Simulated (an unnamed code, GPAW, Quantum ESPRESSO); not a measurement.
# ZrO2: valence-band photoemission, part 2 of 8

Aim: the valence spectrum of ZrO2 from He I to hard X-rays, and which orbitals make each feature.

unnamed code, Quantum ESPRESSO 7.5 and GPAW 26.7.0; DFT, LDA, plane-wave PAW, default files, scalar-relativistic (the session's first sound run).

So far: The structure; Self-consistent run, DOS and bands.

The database entry behind the starting cell differs from later determinations by our own check (about 0.5 % short), so it need not match the best structure at ambient conditions.

## Step 2: Self-consistent run, DOS and bands (continued)

Electrostatic potential energy in the ac plane of a cell with a along [110], b along [-110] and c along [001] of the cube at fractional y = 0.000, with atoms of Zr and O within 0.2 Å of it. With pseudopotentials it is smooth inside the atoms' cores, unlike the true potential.

Ten even steps from '0' (-63 eV) to '9' (17 eV), each cell a mean:
```
02689997300268999730
35788788633578878863
78974368877897436887
99973259999997325999
99985579999998557999
99999999999999999999
99999999999999999999
99999999999999999999
99998799999999879999
99974369999997436999
89973258988997325898
57885578765788557876
13799998511379999851
01589997300158999730
```
Columns run along a (7.2 Å; values clipped at the 3rd and 97th percentile), rows up along c (5.1 Å), edges of the conventional cell, whose origin can differ from the input's. Atoms in or near the plane, at fractional coordinates: Zr at (0.00, 0.00), Zr at (0.50, 0.00), O at (0.25, 0.75), O at (0.75, 0.75), O at (0.25, 0.25), O at (0.75, 0.25).

The spectra weight each projected shell by its atomic cross section (Dirac–Hartree–Slater) and angular factor, for unpolarised light with the analyser at 54.7° from the beam. Broadening, on top of any smearing of the DOS itself: a Gaussian of 0.1 eV and a Lorentzian of 0.2 eV plus 0 times the binding energy (full widths), Fermi edge at 300 K. Curves are cut 10 eV under the photon energy, above any shell that the free atom's threshold puts out of reach, or at the lower edge of the window: 11.2 eV at 21.2 eV, 28 eV at 40.8 eV, 28 eV at 100 eV, 28 eV at 1486.7 eV and 28 eV at 9251.7 eV. A star in tables and legends marks shells that hold the states left over by the projection (0.4 % of the filled ones), a stand-in for orbitals that the files don't project on. Dipole terms alone, which is rough above 3 keV; no background, satellites or final-state effects.

How the area divides among the shells (%):

```csv
shell,21.2 eV,40.8 eV,100 eV,1486.7 eV,9251.7 eV
Zr 5s,0.0,0.1,0.2,0.5,1.7
Zr 4p,0.0,23.4,9.1,72.0,85.7
Zr 4d,26.9,7.0,1.5,6.7,1.3
O 2s,0.0,5.6,21.5,17.3,10.8
O 2p,73.0,63.9,67.6,3.3,0.4
```

Cross sections used, in Mb an electron:

```csv
shell,21.2 eV,40.8 eV,100 eV,1486.7 eV,9251.7 eV
Zr 5s,0.033,0.038,0.016,2.2e-4,5.6e-6
Zr 4p,-,1.0,0.067,0.0024,2.3e-5
Zr 4d,5.5,0.79,0.029,5.6e-4,8.7e-7
O 2s,-,0.40,0.26,9.4e-4,4.8e-6
O 2p,2.7,1.6,0.29,6.3e-5,5.3e-8
```

At this lattice the functional leaves a pressure of -6.7 GPa, which narrows the bands against the functional's own equilibrium.

## Step 3: With PBEsol

This step: DFT, PBEsol, plane-wave PAW, default files, scalar-relativistic (unnamed code).

The run is repeated with PBEsol on the same cell, to see how much the levels hang on the functional.

input.yaml

```yaml
crystal:
  lattice:
    - [0.0, 2.535, 2.535]
    - [2.535, 0.0, 2.535]
    - [2.535, 2.535, 0.0]
  atoms:
    - { symbol: Zr, position: [0.0, 0.0, 0.0] }
    - { symbol: O, position: [0.75, 0.75, 0.75] }
    - { symbol: O, position: [0.25, 0.25, 0.25] }
kpoints:
  mp_grid: { grid: [10, 10, 10] }
  band_path:
    path:
      - [[0.0, 0.0, 0.0], [0.5, 0.0, 0.5], [0.625, 0.25, 0.625]]
      - [[0.375, 0.375, 0.75], [0.0, 0.0, 0.0], [0.5, 0.5, 0.5], [0.5, 0.25, 0.75], [0.5, 0.0, 0.5]]
    npoints: 15
scf:
  occupations: { method: fermi_dirac, width: 0.02 }
  n_extra_bands: 10
hamiltonian:
  xc: pbesol
  pseudopotentials: { kind: paw }
output:
  forces: true
  stress: true
  dos:
    projected: true
    de: 0.05
    e_range: [-30, 12]
    nscf_kmesh: { grid: [16, 16, 16] }
  fatbands: true
```

On the command line:

```sh
dft run input.yaml --threads 2 --pin off --max-ram 6144MiB --backend cpu --events-out ev --progress --plain --runs-dir out
```

Numbers of over 12 decimals in the logs are rounded to 6 here.

Log:

```text
[...]
Crystal: 3 atoms, lattice volume = 32.581 Å³
Basis set: ecut = 420 eV, 609 PW (Γ), exchange–correlation on 48×48×48 points (8 copies of the dense FFT grid, shifted against one another)
Bands: 22, of which v1, the nominal top of the filled ones, is band 12 counted from 1 (11 counted from 0)
Symmetry: 48 space group operations
[...]
k-points: 47 of 1000
[...]
SCF iter   1: F=—  HF=-5255.645993 eV  |F-HF|=—  |Δ(HF+E_count)|=         —  Δρ=1.65e-2  dr2=7.12e-2  ethr=1.77e-3  ⟨swp⟩=5.9  Hψ=4558  notcnv=0  defer=6
[...]
SCF iter   6: F=-5255.627922 eV  HF=-5255.627922 eV  |F-HF|=3.65e-9  |Δ(HF+E_count)|=   4.47e-8  Δρ=7.39e-6  dr2=4.72e-9  ethr=4.17e-10  ⟨swp⟩=8.1  Hψ=4554  notcnv=0
SCF 1 converged in 6 iterations: F = -5255.627922 eV  dr2 = 4.72e-9
[...]
NSCF: frozen V_eff on 92 k-points
[...]
SCF converged after 6 iterations
Free energy (F): -5255.627922 eV
[...]
Internal energy: -5255.627922 eV  (E = F + TS)
E sigma→0 (E₀):  -5255.627922 eV
Fermi energy:    13.872759 eV
[...]
--- Stress (GPa, compression-positive) ---
       -0.889447      -0.000000      -0.000000
        0.000000      -0.889447       0.000000
       -0.000000       0.000000      -0.889447
  P = ⅓ Tr σ = -0.8894 GPa (-8.894 kbar)
--- Band table (eV; the first three rows and the last of 47) ---
  k-point 0: bands = [... 8 lower, 6.8550, 11.6634, 11.6634, 11.6634, 15.5272, 15.5272, 18.6648, 21.7462, ... 6 higher]
  k-point 1: bands = [... 8 lower, 7.1387, 11.4104, 11.4660, 11.4660, 15.7331, 15.7331, 19.0030, 21.3553, ... 6 higher]
  k-point 2: bands = [... 8 lower, 7.8650, 10.8440, 11.0609, 11.0609, 16.1185, 16.1185, 19.2775, 21.0432, ... 6 higher]
  k-point 46: bands = [... 8 lower, 9.5341, 10.0450, 10.7886, 12.0220, 16.5285, 16.8653, 18.4139, 18.8136, ... 6 higher]
```

Elapsed: 3.8 s, on 2 threads of Arm Neoverse V1, shared host; peak memory 0.31 GiB; 7.3 s of CPU time.

This step gave:

| Property | Result |
| --- | --- |
| free energy | -5255.6279 eV |
| Fermi energy | 13.87 eV |
| pressure | -0.8894 GPa |
| gap on the k-mesh | 3.319 eV |
| gap on the path | 3.319 eV |
| least direct gap on the path | 3.751 eV |

Electronic bands along the path, in eV, zero at the valence-band maximum; v1 is the highest filled band, c1 the lowest empty one:

```csv
point,v4,v3,v2,v1,c1,c2,c3
Γ,-5.35,-0.54,-0.54,-0.54,3.32,3.32,6.46
0.47 of the way,-3.58,-3.35,-0.55,-0.55,3.89,4.18,8.13
X,-3.20,-1.54,-1.54,0.00,3.75,4.76,5.93
0.47 of the way,-3.19,-1.71,-1.46,-0.06,3.87,4.76,5.98
U,-3.13,-2.26,-1.23,-0.34,4.00,4.76,6.26
jump to K,-3.13,-2.26,-1.23,-0.34,4.00,4.76,6.26
0.47 of the way,-2.92,-2.65,-2.29,-0.50,3.81,4.57,6.84
Γ,-5.35,-0.54,-0.54,-0.54,3.32,3.32,6.46
0.53 of the way,-3.76,-1.77,-1.39,-1.39,4.08,4.08,6.70
L,-2.59,-2.52,-1.67,-1.67,3.99,3.99,6.19
0.53 of the way,-3.34,-2.11,-1.22,-1.11,4.13,4.43,6.26
W,-2.42,-2.42,-1.41,-0.21,4.43,4.59,6.38
0.53 of the way,-3.01,-1.78,-1.48,-0.09,4.00,4.74,6.02
X,-3.20,-1.54,-1.54,0.00,3.75,4.76,5.93
```

Of the projections kept (Zr s, Zr d, O s, O p, not projected), the largest for each band there; the rest of the weight can lie on other orbitals:

```csv
point,v4,v3,v2,v1,c1,c2,c3
Γ,O p 0.64,O p 0.98,O p 0.98,O p 0.98,Zr d 0.99,Zr d 0.99,Zr s 0.58
X,O p 0.95,O p 0.76,O p 0.76,O p 0.99,Zr d 0.69,Zr d 1.00,Zr d 0.76
U,O p 0.88,O p 0.73,O p 0.87,O p 0.96,Zr d 0.74,Zr d 0.92,Zr d 0.73
K,O p 0.88,O p 0.73,O p 0.87,O p 0.96,Zr d 0.74,Zr d 0.92,Zr d 0.73
Γ,O p 0.64,O p 0.98,O p 0.98,O p 0.98,Zr d 0.99,Zr d 0.99,Zr s 0.58
L,O p 0.93,O p 0.85,O p 0.96,O p 0.96,Zr d 0.98,Zr d 0.98,Zr d 0.77
```

The electronic bands as a text plot (rows in eV, shown from -6.1 to 5.9 only):

```
    5.7 |            +                                          +
    5.2 |
    4.7 |         +++++++++++++++                      ++++++++++
    4.2 |    ++++++     +++      ++         ++++++++++++++ ++++
    3.7 | +++++    +++++   +++++++++++   +++                   ++
    3.2 |++                          ++++
    2.7 |
    2.2 |
    1.7 |
    1.2 |
    0.7 |
    0.2 |            ***                                      ***
   -0.3 |******    **   ***    *********                 *****
   -0.8 |**    ****        ****     *** ***            **
   -1.3 |  *      ***********     **      *****    **************
   -1.8 |   *    *     **    **  **          * *******      ****
   -2.3 |    *  *        **    **             ******* ******
   -2.8 |      *           ******              *** **   *  ****
   -3.3 |     *    ******** ***              **      ***      ***
   -3.8 |        **      **** ** *          *        *       *
   -4.3 |    * **               * *        *  ******* ***  **
   -4.8 |  ****  *         **********    *****       ******
   -5.3 |****     *      **        ********                **
   -5.8 |          ******                                    ****
         Γ           X  U|K            Γ         L        W     X
```

The DOS has structure finer than the step of the table below, so its rows give means over 2 eV, whole bins alone (the curve runs from -28.0 to 13.6 eV). Peaks (eV: height): total -26.4: 8.00, -25.9: 16.6, -16.2: 6.07, 4.1: 6.18; O 2p -4.8: 2.95, -4.1: 2.48, -1.2: 4.33, -0.8: 2.90; Zr 4d -4.8: 1.20, 4.0: 5.34, 6.3: 2.83, 7.6: 1.93; Zr 5s -26.3: 0.0984, -17.1: 0.213, 7.1: 0.207, 9.8: 0.239; Zr 5p -16.6: 0.159, -16.2: 0.352, -4.8: 0.0715.

Table of DOS by E, zero at the valence-band maximum; means over each step; values in states/eV/cell:

```csv
E (eV),total,O 2p,Zr 4d,Zr 5s,Zr 5p,O 2s,Zr 4p
-26,3.00,0.0654,0.0144,0.0146,0,0.0637,2.84
-24,0,0,0,0,0,0,0
-22,0,0,0,0,0,0,0
-20,0,0,0,0,0,0,0
-18,0.309,0.00189,0.0204,0.0631,0.0117,0.212,0
-16,1.69,0.00590,0.179,0.0451,0.0784,1.38,0
-14,0,0,0,0,0,0,0
-12,0,0,0,0,0,0,0
-10,0,0,0,0,0,0,0
-8,0,0,0,0,0,0,0
-6,0.353,0.234,0.0978,0.0154,0.00324,0.00171,0
-4,2.52,1.88,0.519,0.0534,0.0293,0.0215,0
-2,2.27,1.95,0.224,0.0258,0.0218,0.0285,0
0,0.853,0.794,0.0372,0.00192,0.00552,0.00470,0
2,0,0,0,0,0,0,0
4,2.00,0.217,1.74,0.0133,0.00128,0.00800,0
6,1.06,0.0942,0.720,0.0260,0.00246,0.144,0
8,1.92,0.480,1.21,0.0551,0.00142,0.0653,0
10,0.715,0.105,0.145,0.181,5.9e-4,0.0164,0
12,0.311,0.00627,0.00421,0.0386,9.5e-5,0.00105,0
```

Side by side:

```csv
quantity,this run,base run,difference
gap on the path (eV),3.3194,3.2792,0.0402
least direct gap on the path (eV),3.7505,3.7009,0.0496
gap on the k-mesh (eV),3.3194,3.2792,0.0402
```

The two runs differ clearly in the least direct gap on the path: 3.75 eV against 3.70 eV.

At this level the gap is 3.32 eV on the path.

(Continued in part 3 of 8.)

[Logs are printed without paths, hosts, clocks, repeated set-up lines and the standing remarks that a program may print on its own settings, such as how far it seeks lower states.]

[Hosts, paths, dates, database ids (printed as entryN), source tags and the programs' standing remarks are cut or masked in the printed files.]

[Maps of the electrostatic potential energy from the unnamed code leave out the sawtooth potential of an applied field or a dipole correction, so their vacuum need not be flat; work functions include it.]

[Peak lists hold at most the 14 tallest peaks of each spectrum; further lines can be left out.]
